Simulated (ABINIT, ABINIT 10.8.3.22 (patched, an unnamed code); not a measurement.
# GaP (F-43m): changed settings of a GW run in ABINIT

What do changed inputs do to GW on GaP (F-43m)?

Method: PBE and many-body steps on it, plane waves, in ABINIT 10.8.3.22 (patched build).

**1. Starting point**

Symmetry: F-43m, No. 216, cubic system. The conventional cell has a = 5.450 Å, b = 5.450 Å, c = 5.450 Å, α = 90.00°, β = 90.00°, γ = 90.00°. Ga has 4 P at 2.36 Å nearest. Nearest to P lie 4 Ga at 2.36 Å. Farther neighbours are not listed.

As a file:

```cif
data_structure
_symmetry_space_group_name_H-M 'F-43m'
_symmetry_Int_Tables_number 216
_cell_length_a 5.4505
_cell_length_b 5.4505
_cell_length_c 5.4505
_cell_angle_alpha 90.000
_cell_angle_beta 90.000
_cell_angle_gamma 90.000
_cell_volume 161.92
loop_
_atom_site_label
_atom_site_type_symbol
_atom_site_symmetry_multiplicity
_atom_site_Wyckoff_symbol
_atom_site_fract_x
_atom_site_fract_y
_atom_site_fract_z
_atom_site_occupancy
Ga1 Ga 4 a 0.00000 0.00000 0.00000 1
P1 P 4 d 0.25000 0.25000 0.75000 1
```

The cell and positions come from the Crystallography Open Database and are kept as given unless a step says otherwise.

**2. Screening, 4×4×4 mesh, 46 bands, screening to 114.3 eV**

This step: ABINIT 10.8.3.22 (patched build); RPA screening on PBE, plane waves, norm-conserving pseudopotentials.

The RPA dielectric matrix is built and inverted for each q.

Input file run.abi:

```
acell 3*1.0 Angstrom
rprim 
  0.000000000000 2.725250000000 2.725250000000
  2.725250000000 0.000000000000 2.725250000000
  2.725250000000 2.725250000000 0.000000000000
ntypat 2
znucl 31 15
natom 2
typat 1 2
xred 
  0.000000000000 0.000000000000 0.000000000000
  0.250000000000 0.250000000000 0.250000000000
pp_dirpath "pseudos"
pseudos "Ga.upf, P.upf"
ecut 36
ngkpt 4 4 4
nshiftk 1
shiftk 0 0 0
kptopt 1
chksymbreak 0
istwfk *1
occopt 1
irdwfk 1
optdriver 3
nband 46
ecuteps 4.2
inclvkb 2
awtr 1
symchi 1
indata_prefix "in"
outdata_prefix "out"
tmpdata_prefix "tmp"
```

On the command line:

```
abinit run.abi > log
```

Log:

```text
.Version 10.8.3.22 of ABINIT. v10.8.2 released Aug 2026.

 Symmetries : space group F-4 3 m (#216); Bravais cF (face-center cubic)
[... echo of the input left out ...]
== DATASET  1 ==================================================================
-   mpi_nproc: 1, omp_nthreads: -1 (-1 if OMP is not activated)

--- !DatasetInfo
iteration_state: {dtset: 1, }
dimensions: {natom: 2, nkpt: 8, mband: 46, nsppol: 1, nspinor: 1, nspden: 1, mpw: 2832, }
cutoff_energies: {ecut:  36.0, pawecutdg:  -1.0, }
electrons: {nelect:   1.80000000E+01, charge:   0.00000000E+00, occopt:   1.00000000E+00, tsmear:   1.00000000E-02, }

 SCREENING: Calculation of the susceptibility and dielectric matrices

 Based on a program developped by R.W. Godby, V. Olevano, G. Onida, and L. Reining.
 Incorporated in ABINIT by V. Olevano, G.-M. Rignanese, and M. Torrent.
.Using double precision arithmetic ; gwpc =  8

[... cell and pseudopotentials left out ...]
--------------------------------------------------------------------------------

 ==== K-mesh for the wavefunctions ====
 Number of points in the irreducible wedge :     8
[... list of points left out ...]
 Together with 24 symmetry operations and time-reversal symmetry
 yields    64 points in the full Brillouin Zone.

 ==== Q-mesh for the screening function ====
 Number of points in the irreducible wedge :     8
[... list of points left out ...]
 Together with 24 symmetry operations and time-reversal symmetry
 yields    64 points in the full Brillouin Zone.

 setmesh: FFT mesh size selected  =    25x   25x   25
          total number of points  =        15625

 vcoul_init : cutoff-mode = AUXILIARY_FUNCTION
 q-points for optical limit:   1
     1)      0.000010    0.000020    0.000030

- screening: taking advantage of time-reversal symmetry
- Maximum band index for partially occupied states nbvw = 9
- Remaining bands to be divided among processors   nbcw = 37
- Number of bands treated by each node ~37

 Number of electrons calculated from density =   18.0000; Expected =   18.0000
 average of density, n =  0.065891
 r_s =    1.5359
 omega_plasma =   24.7610 [eV]

 calculating chi0 at frequencies [eV] :
  1    0.000000E+00    0.000000E+00
  2    0.000000E+00    2.476105E+01

--------------------------------------------------------------------------------
  q-point number  1        q = ( 0.000000, 0.000000, 0.000000) [r.l.u.]
--------------------------------------------------------------------------------
[... chi0 elements left out ...]
 For q-point:  0.000010 0.000020 0.000030
  dielectric constant =  17.9799
  dielectric constant without local fields =  19.5542

  Average fulfillment of the sum rule on Im[epsilon] for q-point    1 :     42.67  [%]
[... wings left out ...]
  q-point number  2        q = ( 0.250000, 0.000000, 0.000000) [r.l.u.]
--------------------------------------------------------------------------------
[... chi0 elements left out ...]
  Average fulfillment of the sum rule on Im[epsilon] for q-point    2 :     54.72  [%]

 [... 6 further q-points ...]
```

Wall time 18 s (1 MPI rank of Arm Neoverse V1, shared host); peak memory 0.17 GiB.

This step gave:

- ε∞ with local fields, on this mesh, along the program's q direction: 17.98
- the same without local fields: 19.55
- plasma frequency: 24.76 eV
- plane waves in the screening matrix: 113

Local fields lower ε∞ by 8 %. On a Γ-centred mesh this coarse the value itself is usually too large, while a short band sum pulls it down.

**3. Base**

The self-energy is evaluated for the states that the input lists, and the levels follow from it, in one-shot runs by the linearised quasiparticle equation.

This step: G0W0 on PBE, plane waves, norm-conserving pseudopotentials.

run.abi: that of step 2 with these lines changed.

```diff
@@ -23,8 +23,17 @@
 irdwfk 1
-optdriver 3
+optdriver 4
 nband 46
+gwcalctyp 0
+ecutsigx 36
+symsigma 1
+nkptgw 2
+kptgw 
+  0.0000000000 0.0000000000 0.0000000000
+  0.5000000000 0.5000000000 0.0000000000
+bdgw 
+  7 13
+  8 11
 ecuteps 4.2
-inclvkb 2
-awtr 1
-symchi 1
+irdscr 1
+ppmodel 1
 indata_prefix "in"
```

On the command line:

```
abinit run.abi > log
```

Log:

```text
.Version 10.8.3.22 of ABINIT. v10.8.2 released Aug 2026.

 Symmetries : space group F-4 3 m (#216); Bravais cF (face-center cubic)
[... echo of the input left out ...]
== DATASET  1 ==================================================================
-   mpi_nproc: 1, omp_nthreads: -1 (-1 if OMP is not activated)

--- !DatasetInfo
iteration_state: {dtset: 1, }
dimensions: {natom: 2, nkpt: 8, mband: 46, nsppol: 1, nspinor: 1, nspden: 1, mpw: 2832, }
cutoff_energies: {ecut:  36.0, pawecutdg:  -1.0, }
electrons: {nelect:   1.80000000E+01, charge:   0.00000000E+00, occopt:   1.00000000E+00, tsmear:   1.00000000E-02, }

 SIGMA: Calculation of the GW corrections

 Based on a program developped by R.W. Godby, V. Olevano, G. Onida, and L. Reining.
 Incorporated in ABINIT by V. Olevano, G.-M. Rignanese, and M. Torrent.
.Using double precision arithmetic ; gwpc =  8

[... cell and pseudopotentials left out ...]
--------------------------------------------------------------------------------

 ==== K-mesh for the wavefunctions ====
 Number of points in the irreducible wedge :     8
[... list of points left out ...]
 Together with 24 symmetry operations and time-reversal symmetry
 yields    64 points in the full Brillouin Zone.

 ==== Q-mesh for screening function ====
 Number of points in the irreducible wedge :     8
[... list of points left out ...]
 Together with 24 symmetry operations and time-reversal symmetry
 yields    64 points in the full Brillouin Zone.

 vcoul_init : cutoff-mode = AUXILIARY_FUNCTION
 q-points for optical limit:   1
     1)      0.000010    0.000020    0.000030
 setmesh: FFT mesh size selected  =    40x   40x   40
          total number of points  =        64000

 Number of electrons calculated from density =   18.0000; Expected =   18.0000
 average of density, n =  0.065891
 r_s =    1.5359
 omega_plasma =   24.7610 [eV]

 === KS Band Gaps ===
  >>>> For spin  1
   Minimum direct gap =   1.8169 [eV], located at k-point      :   0.0000  0.0000  0.0000
   Fundamental gap    =   1.6526 [eV], Top of valence bands at :   0.0000  0.0000  0.0000
                                       Bottom of conduction at :   0.5000  0.5000  0.0000
 SIGMA fundamental parameters:
 PLASMON POLE MODEL  1
 number of plane-waves for SigmaX                 2741
 number of plane-waves for SigmaC and W            113
 number of plane-waves for wavefunctions          2741
 number of bands                                    46
 number of independent spin polarizations            1
 number of spinorial components                      1
 number of k-points in IBZ                           8
 number of q-points in IBZ                           8
 number of symmetry operations                      24
 number of k-points in BZ                           64
 number of q-points in BZ                           64
 number of frequencies for dSigma/dE                 9
 frequency step for dSigma/dE [eV]                0.25
 number of omega for Sigma on real axis              0
 max omega for Sigma on real axis  [eV]           0.00
 zcut for avoiding poles [eV]                     0.10

 EPSILON^-1 parameters (SCR file):
 dimension of the eps^-1 matrix on file            113
 dimension of the eps^-1 matrix used               113
 number of plane-waves for wavefunctions          2741
 number of bands                                    46
 number of q-points in IBZ                           8
 number of frequencies                               2
 number of real frequencies                          1
 number of imag frequencies                          1

 matrix elements of self-energy operator (all in [eV])

 Perturbative Calculation

--- !SelfEnergy_ee
iteration_state: {dtset: 1, }
kpoint     : [   0.000,    0.000,    0.000, ]
spin       : 1
KS_gap     :    1.817
QP_gap     :    2.366
Delta_QP_KS:    0.549
data: !SigmaeeData |
     Band     E0 <VxcDFT>   SigX SigC(E0)      Z dSigC/dE  Sig(E)    E-E0       E
        7   4.357 -12.838 -14.651   1.597   0.783  -0.278 -13.007  -0.169   4.188
        8   4.357 -12.838 -14.651   1.597   0.783  -0.278 -13.007  -0.169   4.188
        9   4.357 -12.838 -14.651   1.597   0.783  -0.278 -13.007  -0.169   4.188
       10   6.174 -12.306  -7.906  -3.918   0.788  -0.269 -11.925   0.380   6.554
       11   8.244 -10.862  -6.778  -3.807   0.794  -0.260 -10.642   0.220   8.464
       12   8.244 -10.862  -6.778  -3.807   0.794  -0.260 -10.642   0.220   8.464
       13   8.244 -10.862  -6.778  -3.807   0.794  -0.260 -10.642   0.220   8.464

--- !SelfEnergy_ee
iteration_state: {dtset: 1, }
kpoint     : [   0.500,    0.500,    0.000, ]
spin       : 1
KS_gap     :    4.335
QP_gap     :    5.093
Delta_QP_KS:    0.758
data: !SigmaeeData |
     Band     E0 <VxcDFT>   SigX SigC(E0)      Z dSigC/dE  Sig(E)    E-E0       E
        8   1.674 -11.507 -14.675   2.436   0.772  -0.295 -12.072  -0.565   1.109
        9   1.674 -11.507 -14.675   2.436   0.772  -0.295 -12.072  -0.565   1.109
       10   6.010  -9.355  -5.501  -3.615   0.807  -0.239  -9.162   0.193   6.203
       11   6.179 -10.511  -6.390  -3.667   0.800  -0.250 -10.147   0.363   6.543

== END DATASET(S) ==============================================================
================================================================================

 -outvars: echo values of variables after computation  --------
           etotal      0.0000000000E+00
            nband          46
             nkpt           8
          spgroup         216
 [... the other variables as echoed above ...]

 Calculation completed.
```

Wall time 6.8 s (1 MPI rank); peak memory 0.18 GiB.

This step gave:

* G0W0 gap on the points computed: 2.015 eV
* starting gap on the mesh: 1.653 eV
* k of the valence top: 0, 0, 0
* k of the conduction bottom: 0.5, 0.5, 0
* Z at the valence top: 0.783
* Z at the conduction bottom: 0.807
* least direct G0W0 gap on the computed points: 2.366 eV

The gap on the mesh goes from 1.65 eV to 2.02 eV, a correction of +0.36 eV.

**4. No symmetry in the self-energy**

run.abi: that of step 3 with these lines changed.

```diff
@@ -27,3 +27,3 @@
 ecutsigx 36
-symsigma 1
+symsigma 0
 nkptgw 2
```

On the command line:

```
abinit run.abi > log
```

Log:

```text
.Version 10.8.3.22 of ABINIT. v10.8.2 released Aug 2026.

 Symmetries : space group F-4 3 m (#216); Bravais cF (face-center cubic)
[... echo of the input left out ...]
== DATASET  1 ==================================================================
-   mpi_nproc: 1, omp_nthreads: -1 (-1 if OMP is not activated)

--- !DatasetInfo
iteration_state: {dtset: 1, }
dimensions: {natom: 2, nkpt: 8, mband: 46, nsppol: 1, nspinor: 1, nspden: 1, mpw: 2832, }
cutoff_energies: {ecut:  36.0, pawecutdg:  -1.0, }
electrons: {nelect:   1.80000000E+01, charge:   0.00000000E+00, occopt:   1.00000000E+00, tsmear:   1.00000000E-02, }

 SIGMA: Calculation of the GW corrections

 Based on a program developped by R.W. Godby, V. Olevano, G. Onida, and L. Reining.
 Incorporated in ABINIT by V. Olevano, G.-M. Rignanese, and M. Torrent.
.Using double precision arithmetic ; gwpc =  8

[... cell and pseudopotentials left out ...]
--------------------------------------------------------------------------------

 ==== K-mesh for the wavefunctions ====
 Number of points in the irreducible wedge :     8
[... list of points left out ...]
 Together with 24 symmetry operations and time-reversal symmetry
 yields    64 points in the full Brillouin Zone.

 ==== Q-mesh for screening function ====
 Number of points in the irreducible wedge :     8
[... list of points left out ...]
 Together with 24 symmetry operations and time-reversal symmetry
 yields    64 points in the full Brillouin Zone.

 vcoul_init : cutoff-mode = AUXILIARY_FUNCTION
 q-points for optical limit:   1
     1)      0.000010    0.000020    0.000030
 setmesh: FFT mesh size selected  =    40x   40x   40
          total number of points  =        64000

 Number of electrons calculated from density =   18.0000; Expected =   18.0000
[...]
number of omega for Sigma on real axis              0
 max omega for Sigma on real axis  [eV]           0.00
 zcut for avoiding poles [eV]                     0.10

 EPSILON^-1 parameters (SCR file):
 dimension of the eps^-1 matrix on file            113
 dimension of the eps^-1 matrix used               113
 number of plane-waves for wavefunctions          2741
 number of bands                                    46
 number of q-points in IBZ                           8
 number of frequencies                               2
 number of real frequencies                          1
 number of imag frequencies                          1

 matrix elements of self-energy operator (all in [eV])

 Perturbative Calculation

--- !SelfEnergy_ee
iteration_state: {dtset: 1, }
kpoint     : [   0.000,    0.000,    0.000, ]
spin       : 1
KS_gap     :    1.817
QP_gap     :    2.366
Delta_QP_KS:    0.549
data: !SigmaeeData |
     Band     E0 <VxcDFT>   SigX SigC(E0)      Z dSigC/dE  Sig(E)    E-E0       E
        7   4.357 -12.838 -14.651   1.597   0.783  -0.278 -13.007  -0.169   4.188
        8   4.357 -12.838 -14.651   1.597   0.783  -0.278 -13.007  -0.169   4.188
        9   4.357 -12.838 -14.651   1.597   0.783  -0.278 -13.007  -0.169   4.188
[...]
--- !SelfEnergy_ee
iteration_state: {dtset: 1, }
kpoint     : [   0.500,    0.500,    0.000, ]
spin       : 1
KS_gap     :    4.335
QP_gap     :    5.093
Delta_QP_KS:    0.758
data: !SigmaeeData |
     Band     E0 <VxcDFT>   SigX SigC(E0)      Z dSigC/dE  Sig(E)    E-E0       E
[...]
10   6.010  -9.355  -5.501  -3.615   0.807  -0.239  -9.162   0.193   6.203
       11   6.179 -10.511  -6.390  -3.667   0.800  -0.250 -10.147   0.363   6.543

== END DATASET(S) ==============================================================
================================================================================

 -outvars: echo values of variables after computation  --------
           etotal      0.0000000000E+00
            nband          46
             nkpt           8
          spgroup         216
 [... the other variables as echoed above ...]

 Calculation completed.
```

Run time: 31 s. Hardware: 1 MPI rank; peak memory 0.18 GiB.

This step gave:

```
G0W0 gap on the points computed              : 2.015 eV
starting gap on the mesh                     : 1.653 eV
k of the valence top                         : 0, 0, 0
k of the conduction bottom                   : 0.5, 0.5, 0
Z at the valence top                         : 0.783
Z at the conduction bottom                   : 0.807
least direct G0W0 gap on the computed points : 2.366 eV
```

Against G0W0 in ABINIT (4×4×4 mesh, 46 bands, screening to 114.3 eV, Godby-Needs plasmon pole), the gap moves by +0.000 eV.

(Continued in part 2 of 2.)

[Paths, hosts, dates, memory and timing lines, banners, echoed tables and standing remarks are left out of the program output.]

[Logs are printed without paths, hosts, clocks, repeated set-up lines and the standing remarks that a program may print on its own settings, such as how far it seeks lower states.]

[Runs of the session that timed out or met a known fault of the program may be left out.]

[Hosts, paths, dates, database ids (printed as entryN), source tags and the programs' standing remarks are cut or masked in the printed files.]

[G0W0 gaps are taken among the corrected bands and points alone; a level outside them can change the order at an edge.]

[Where the unnamed code stands beside ABINIT at settings called matched, ABINIT's density can come from a denser mesh and the files from another edition; pairs whose starting gaps differed by over 0.03 eV were left out, so agreement reads better than it is.]
